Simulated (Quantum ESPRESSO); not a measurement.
# Magnetic state of GdIn3 from several starts, part 3 of 3

Wanted: the moments of GdIn3 and the energy of each order that was tried.

Quantum ESPRESSO 7.5; PBE with U = 4.8 eV on Gd f (atomic projectors); plane waves with SSSP 1.3 efficiency PBE potentials, no spin-orbit coupling.

So far: Starting point; Run 1 (ferro +); Run 2, typed as antiferro q=(1/2,1/2,1/2) +−; Run 3, typed as antiferro q=(0,0,1/2) +−; Run 4, typed as antiferro q=(0,1/2,1/2) +−; Run 5 (no spin polarisation).

## 7. The states side by side

An order is kept where moments of 0.15 μB or more survive with the typed signs; meshes match where a doubled cell samples the same k points as the first cell.

Orders:

| start | final state | typed order kept | energy over the lowest (meV a seeded atom) | largest site moment (μB) | net moment (μB a cell of the first run) | mesh matched | CPU time (s) |
| --- | --- | --- | --- | --- | --- | --- | --- |
| ferro + | ferromagnetic | yes | 15.09 | 7.13 | 7.145 | yes | 225.9 |
| antiferro q=(1/2,1/2,1/2) +- | antiferromagnetic | yes | 10.77 | 7.153 | 0 | yes | 783.3 |
| antiferro q=(0,0,1/2) +- | antiferromagnetic | yes | 3.943 | 7.169 | 0 | yes | 1042 |
| antiferro q=(0,1/2,1/2) +- | antiferromagnetic | yes | 0 | 7.187 | 0 | yes | 1162 |
| no spin polarisation | non-magnetic | - | 15218 | 0 | 0 | yes | 449.9 |

## 8. The lowest state again, with its states saved

File pw.in:

```
&CONTROL
  calculation = 'scf'
  prefix = 'pwscf'
  outdir = './tmp'
  pseudo_dir = './pseudo'
  disk_io = 'low'
/
&SYSTEM
  ibrav = 0
  celldm(1) = 8
  nat = 8
  ntyp = 3
  ecutwfc = 50
  ecutrho = 400
  nbnd = 75
  occupations = 'smearing'
  smearing = 'fd'
  degauss = 0.00734986
  nspin = 2
  starting_magnetization(1) = 0.3889
  starting_magnetization(2) = -0.3889
  starting_magnetization(3) = 0
/
&ELECTRONS
  conv_thr = 1.6d-08
  electron_maxstep = 150
  mixing_beta = 0.3
/
ATOMIC_SPECIES
Gd1   157.2500 Gd.paw.z_18.atompaw.wentzcovitch.v1.2.upf
Gd2   157.2500 Gd.paw.z_18.atompaw.wentzcovitch.v1.2.upf
In    114.8180 In.pbe-dn-rrkjus_psl.0.2.2.UPF
CELL_PARAMETERS alat
   1.0958853136559    0.0000000000000    0.0000000000000
   0.0000000000000    2.1917706273118    0.0000000000000
   0.0000000000000    1.0958853136559    1.0958853136559
ATOMIC_POSITIONS crystal
Gd1     0.0000000000    0.0000000000    0.0000000000
Gd2     0.0000000000    0.5000000000    0.0000000000
In      0.5000000000    0.7500000000    0.5000000000
In      0.5000000000    0.2500000000    0.5000000000
In      0.0000000000    0.0000000000    0.5000000000
In      0.0000000000    0.5000000000    0.5000000000
In      0.5000000000    0.2500000000    0.0000000000
In      0.5000000000    0.7500000000    0.0000000000
K_POINTS automatic
6 3 6 0 0 0
HUBBARD {atomic}
U Gd1-4f 4.8000
U Gd2-4f 4.8000
```

Launch:

```
> OMP_NUM_THREADS=1 mpirun -n 4 pw.x -nk 4 -in pw.in > pw.out
```

Output:

```text
     [... lines left out ...]
Program PWSCF v.7.5 starts
     [... lines left out ...]
     number of atoms/cell      =            8
     [... lines left out ...]
     number of electrons       =       114.00
     number of Kohn-Sham states=           75
     kinetic-energy cutoff     =      50.0000  Ry
     charge density cutoff     =     400.0000  Ry
     scf convergence threshold =      1.6E-08
     [... lines left out ...]
     16 Sym. Ops., with inversion, found
     [... lines left out ...]
     number of k points=    24  Fermi-Dirac smearing, width (Ry)=  0.0073
     [... lines left out ...]
     iteration # 12     ecut=    50.00 Ry     beta= 0.30
     [... lines left out ...]
     Magnetic moment per site  (integrated on atomic sphere of radius R)
     atom   1 (R=0.320)  charge= 16.0567  magn=  7.1870
     atom   2 (R=0.320)  charge= 16.0567  magn= -7.1870
     atom   3 (R=0.320)  charge= 11.8639  magn=  0.0000
     atom   4 (R=0.320)  charge= 11.8639  magn=  0.0000
     atom   5 (R=0.320)  charge= 11.8625  magn= -0.0000
     atom   6 (R=0.320)  charge= 11.8625  magn= -0.0000
     atom   7 (R=0.320)  charge= 11.8639  magn=  0.0000
     atom   8 (R=0.320)  charge= 11.8639  magn=  0.0000
     [... lines left out ...]
     Tr[ns(  1)] (up, down, total) =   7.01046  0.02459  7.03506
     [... lines left out ...]
     Tr[ns(  2)] (up, down, total) =   0.02459  7.01046  7.03505
     [... lines left out ...]
     the Fermi energy is    12.2384 ev
!    total energy              =   -2237.30023559 Ry
     estimated scf accuracy    <       0.00000001 Ry
     smearing contrib. (-TS)   =      -0.00774170 Ry
     [... lines left out ...]
     total magnetization       =     0.00 Bohr mag/cell
     absolute magnetization    =    14.91 Bohr mag/cell
     convergence has been achieved in  12 iterations
```

The job ended after 4.6 min (4 MPI ranks of Intel Xeon Platinum 8375C at 2.90GHz (Ice Lake), shared host; peak memory 2.9 GiB).

Numbers from this step:

```
smearing term TS       : 0.1053 eV
magnetization          : 0 μB
absolute magnetization : 14.91 μB
final state            : antiferromagnetic
largest moment         : 7.187 μB
```

## 9. Another way to count moments

projwfc.x projects the saved states on orthogonalised atomic orbitals of the pseudopotential files.

Output:

```text
[banner, memory and clock lines left out]
Program PROJWFC v.7.5 starts

     [... lines left out ...]
     file Gd.paw.z_18.atompaw.wentzcovitch.v1.2.upf: wavefunction(s)  6S 0P 5D 0D 4F 0F renormalized
     file Gd.paw.z_18.atompaw.wentzcovitch.v1.2.upf: wavefunction(s)  6S 0P 5D 0D 4F 0F renormalized
     file In.pbe-dn-rrkjus_psl.0.2.2.UPF: wavefunction(s)  5S renormalized

     IMPORTANT: XC functional enforced from input :
     Exchange-correlation= PBE
                           (   1   4   3   4   0   0   0)
     Any further DFT definition will be discarded
     Please, verify this is what you really want

     G-vector sticks info

     Gaussian broadening (read from input): ngauss,degauss=   0    0.010000

     Calling projwave ....

  Problem Sizes
  natomwfc =          118
  nbnd     =           75
  nkstot   =           48
  npwx     =         8136
  nkb      =          172

     Atomic states used for projection
     (read from pseudopotential files):

     state #   1: atom   1 (Gd1), wfc  1 (l=0 m= 1)
     state #   2: atom   1 (Gd1), wfc  2 (l=0 m= 1)
     state #   3: atom   1 (Gd1), wfc  3 (l=1 m= 1)
     state #   4: atom   1 (Gd1), wfc  3 (l=1 m= 2)
     state #   5: atom   1 (Gd1), wfc  3 (l=1 m= 3)
     state #   6: atom   1 (Gd1), wfc  4 (l=1 m= 1)
     state #   7: atom   1 (Gd1), wfc  4 (l=1 m= 2)
     state #   8: atom   1 (Gd1), wfc  4 (l=1 m= 3)
     state #   9: atom   1 (Gd1), wfc  5 (l=2 m= 1)
     state #  10: atom   1 (Gd1), wfc  5 (l=2 m= 2)
     state #  11: atom   1 (Gd1), wfc  5 (l=2 m= 3)
     state #  12: atom   1 (Gd1), wfc  5 (l=2 m= 4)
     state #  13: atom   1 (Gd1), wfc  5 (l=2 m= 5)
     state #  14: atom   1 (Gd1), wfc  6 (l=2 m= 1)
[...]
state #  53: atom   2 (Gd2), wfc  7 (l=3 m= 3)
     state #  54: atom   2 (Gd2), wfc  7 (l=3 m= 4)
     state #  55: atom   2 (Gd2), wfc  7 (l=3 m= 5)
     state #  56: atom   2 (Gd2), wfc  7 (l=3 m= 6)
     state #  57: atom   2 (Gd2), wfc  7 (l=3 m= 7)
     state #  58: atom   2 (Gd2), wfc  8 (l=3 m= 1)
     state #  59: atom   2 (Gd2), wfc  8 (l=3 m= 2)
     state #  60: atom   2 (Gd2), wfc  8 (l=3 m= 3)
     state #  61: atom   2 (Gd2), wfc  8 (l=3 m= 4)
     state #  62: atom   2 (Gd2), wfc  8 (l=3 m= 5)
     state #  63: atom   2 (Gd2), wfc  8 (l=3 m= 6)
     state #  64: atom   2 (Gd2), wfc  8 (l=3 m= 7)
     state #  65: atom   3 (In ), wfc  1 (l=0 m= 1)
     state #  66: atom   3 (In ), wfc  2 (l=1 m= 1)
     state #  67: atom   3 (In ), wfc  2 (l=1 m= 2)
     state #  68: atom   3 (In ), wfc  2 (l=1 m= 3)
     state #  69: atom   3 (In ), wfc  3 (l=2 m= 1)
     state #  70: atom   3 (In ), wfc  3 (l=2 m= 2)
     state #  71: atom   3 (In ), wfc  3 (l=2 m= 3)
     state #  72: atom   3 (In ), wfc  3 (l=2 m= 4)
     state #  73: atom   3 (In ), wfc  3 (l=2 m= 5)
     state #  74: atom   4 (In ), wfc  1 (l=0 m= 1)
     state #  75: atom   4 (In ), wfc  2 (l=1 m= 1)
     state #  76: atom   4 (In ), wfc  2 (l=1 m= 2)
     state #  77: atom   4 (In ), wfc  2 (l=1 m= 3)
     state #  78: atom   4 (In ), wfc  3 (l=2 m= 1)
[...]
state # 107: atom   7 (In ), wfc  3 (l=2 m= 3)
     state # 108: atom   7 (In ), wfc  3 (l=2 m= 4)
     state # 109: atom   7 (In ), wfc  3 (l=2 m= 5)
     state # 110: atom   8 (In ), wfc  1 (l=0 m= 1)
     state # 111: atom   8 (In ), wfc  2 (l=1 m= 1)
     state # 112: atom   8 (In ), wfc  2 (l=1 m= 2)
     state # 113: atom   8 (In ), wfc  2 (l=1 m= 3)
     state # 114: atom   8 (In ), wfc  3 (l=2 m= 1)
     state # 115: atom   8 (In ), wfc  3 (l=2 m= 2)
     state # 116: atom   8 (In ), wfc  3 (l=2 m= 3)
     state # 117: atom   8 (In ), wfc  3 (l=2 m= 4)
     state # 118: atom   8 (In ), wfc  3 (l=2 m= 5)

 [... projections of the bands left out ...]

Lowdin Charges:

     Atom #   1: total charge =  18.3730, s =  2.2753, p =  6.1006, d =  2.6744, f =  7.3227
                 spin up      =  12.8512, s =  1.1483,
                 spin up      =  12.8512, p =  3.0538, pz=  1.0173, px=  1.0191, py=  1.0173,
                 spin up      =  12.8512, d =  1.5121, dz2=  0.2735, dxz=  0.3280, dyz=  0.3168, dx2-y2=  0.2659, dxy=  0.3280,
                 spin up      =  12.8512, f =  7.1370, fz3=  1.0221, fxz2=  1.0175, fyz2=  1.0166, fzx2-zy2=  1.0141, fxyz=  1.0269, fx3-3xy2=  1.0202, f3yx2-y3=  1.0195,
                 spin down    =   5.5218, s =  1.1269,
                 spin down    =   5.5218, p =  3.0468, pz=  1.0161, px=  1.0145, py=  1.0161,
                 spin down    =   5.5218, d =  1.1623, dz2=  0.2082, dxz=  0.2455, dyz=  0.2500, dx2-y2=  0.2131, dxy=  0.2455,
                 spin down    =   5.5218, f =  0.1857, fz3=  0.0326, fxz2=  0.0242, fyz2=  0.0250, fzx2-zy2=  0.0199, fxyz=  0.0299, fx3-3xy2=  0.0266, f3yx2-y3=  0.0276,
                 polarization =   7.3295, s =  0.0214, p =  0.0070, d =  0.3498, f =  6.9513
     Atom #   2: total charge =  18.3729, s =  2.2752, p =  6.1006, d =  2.6743, f =  7.3227
                 spin up      =   5.5217, s =  1.1269,
                 spin up      =   5.5217, p =  3.0468, pz=  1.0161, px=  1.0145, py=  1.0161,
                 spin up      =   5.5217, d =  1.1623, dz2=  0.2082, dxz=  0.2455, dyz=  0.2500, dx2-y2=  0.2131, dxy=  0.2455,
                 spin up      =   5.5217, f =  0.1857, fz3=  0.0326, fxz2=  0.0242, fyz2=  0.0250, fzx2-zy2=  0.0199, fxyz=  0.0299, fx3-3xy2=  0.0266, f3yx2-y3=  0.0276,
                 spin down    =  12.8512, s =  1.1483,
                 spin down    =  12.8512, p =  3.0538, pz=  1.0173, px=  1.0191, py=  1.0173,
                 spin down    =  12.8512, d =  1.5120, dz2=  0.2735, dxz=  0.3279, dyz=  0.3168, dx2-y2=  0.2659, dxy=  0.3279,
                 spin down    =  12.8512, f =  7.1370, fz3=  1.0221, fxz2=  1.0175, fyz2=  1.0166, fzx2-zy2=  1.0141, fxyz=  1.0269, fx3-3xy2=  1.0202, f3yx2-y3=  1.0195,
                 polarization =  -7.3295, s = -0.0214, p = -0.0070, d = -0.3497, f = -6.9513
     Atom #   3: total charge =  12.8623, s =  1.1007, p =  1.9521, d =  9.8096, f =  0.0000
                 spin up      =   6.4312, s =  0.5503,
                 spin up      =   6.4312, p =  0.9760, pz=  0.3506, px=  0.3501, py=  0.2753,
                 spin up      =   6.4312, d =  4.9048, dz2=  0.9819, dxz=  0.9652, dyz=  0.9866, dx2-y2=  0.9846, dxy=  0.9866,
                 spin up      =   6.4312, f =  0.0000, fz3=  0.0000, fxz2=  0.0000, fyz2=  0.0000, fzx2-zy2=  0.0000, fxyz=  0.0000, fx3-3xy2=  0.0000, f3yx2-y3=  0.0000,
                 spin down    =   6.4312, s =  0.5503,
                 spin down    =   6.4312, p =  0.9760, pz=  0.3506, px=  0.3501, py=  0.2753,
                 spin down    =   6.4312, d =  4.9048, dz2=  0.9819, dxz=  0.9652, dyz=  0.9866, dx2-y2=  0.9846, dxy=  0.9866,
                 spin down    =   6.4312, f =  0.0000, fz3=  0.0000, fxz2=  0.0000, fyz2=  0.0000, fzx2-zy2=  0.0000, fxyz=  0.0000, fx3-3xy2=  0.0000, f3yx2-y3=  0.0000,
                 polarization =   0.0000, s =  0.0000, p =  0.0000, d = -0.0000, f =  0.0000
     Atom #   4: total charge =  12.8623, s =  1.1007, p =  1.9521, d =  9.8096, f =  0.0000
                 spin up      =   6.4312, s =  0.5503,
                 spin up      =   6.4312, p =  0.9760, pz=  0.3506, px=  0.3501, py=  0.2753,
                 spin up      =   6.4312, d =  4.9048, dz2=  0.9819, dxz=  0.9652, dyz=  0.9866, dx2-y2=  0.9846, dxy=  0.9866,
                 spin up      =   6.4312, f =  0.0000, fz3=  0.0000, fxz2=  0.0000, fyz2=  0.0000, fzx2-zy2=  0.0000, fxyz=  0.0000, fx3-3xy2=  0.0000, f3yx2-y3=  0.0000,
                 spin down    =   6.4312, s =  0.5503,
                 spin down    =   6.4312, p =  0.9760, pz=  0.3506, px=  0.3501, py=  0.2753,
                 spin down    =   6.4312, d =  4.9048, dz2=  0.9819, dxz=  0.9652, dyz=  0.9866, dx2-y2=  0.9846, dxy=  0.9866,
```

Run time: 9.8 s. Hardware: 4 MPI ranks; peak memory 1.8 GiB.

| atom | moment in the sphere (μB) | Löwdin moment (μB) | Löwdin charge (e) |
| --- | --- | --- | --- |
| Gd1 | 7.187 | 7.330 | 18.373 |
| Gd2 | -7.187 | -7.330 | 18.373 |
| In3 | 0.000 | 0.000 | 12.862 |
| In4 | 0.000 | 0.000 | 12.862 |
| In5 | 0.000 | 0.000 | 12.860 |
| In6 | 0.000 | 0.000 | 12.860 |
| In7 | 0.000 | 0.000 | 12.862 |
| In8 | 0.000 | 0.000 | 12.862 |

## 10. Occupations of the corrected shells in the lowest state

Occupations of the Hubbard shells:

| block | type | shell | spin | electrons | occupation numbers |
| --- | --- | --- | --- | --- | --- |
| 1 | Gd1 | 4f | up | 7.011 | 1.001 1.001 1.001 1.002 1.002 1.002 1.002 |
| 1 | Gd1 | 4f | down | 0.0246 | 0.003 0.003 0.003 0.003 0.005 0.005 0.005 |
| 2 | Gd2 | 4f | up | 0.0246 | 0.003 0.003 0.003 0.003 0.005 0.005 0.005 |
| 2 | Gd2 | 4f | down | 7.011 | 1.001 1.001 1.001 1.002 1.002 1.002 1.002 |

## 11. Results

```yaml
lowest_state_found: antiferromagnetic (from antiferro q=(0,1/2,1/2) +-)
largest_site_moment: 7.19 μB
next_state_with_moments: antiferromagnetic, 3.94 meV a seeded atom higher
state_without_moments_under_the_same_u: 15218 meV a seeded atom higher
```

**Reading.** Under a U the spinless run pays the Hubbard penalty of a partly filled shell, so its energy overstates what forming the moments gains. The largest moment reads 7.19 μB in the sphere and 7.33 μB by Löwdin projection; a site moment hangs on how space is shared out. Only these 5 starts were compared; other wavevectors, canted and longer-period orders were not. The 4f shell is half filled, so the spin-only picture is fair. Energies are free energies at an electronic temperature of 1160 K, which lowers moments and differences where the moments are itinerant. In another run degenerate orbitals of a corrected shell are partly filled, so under the U its energy may be too high.

[Logs and program files are shortened in this print: banners, set-up blocks, solver, clock and traceback lines can be left out without a mark of their own.]

[Logs are printed without paths, hosts, clocks, repeated set-up lines and the standing remarks that a program may print on its own settings, such as how far it seeks lower states.]

[Hosts, paths, dates, database ids (printed as entryN), source tags and the programs' standing remarks are cut or masked in the printed files.]

[Where a cell is said to come from a database of computed structures, the database is the Materials Project.]
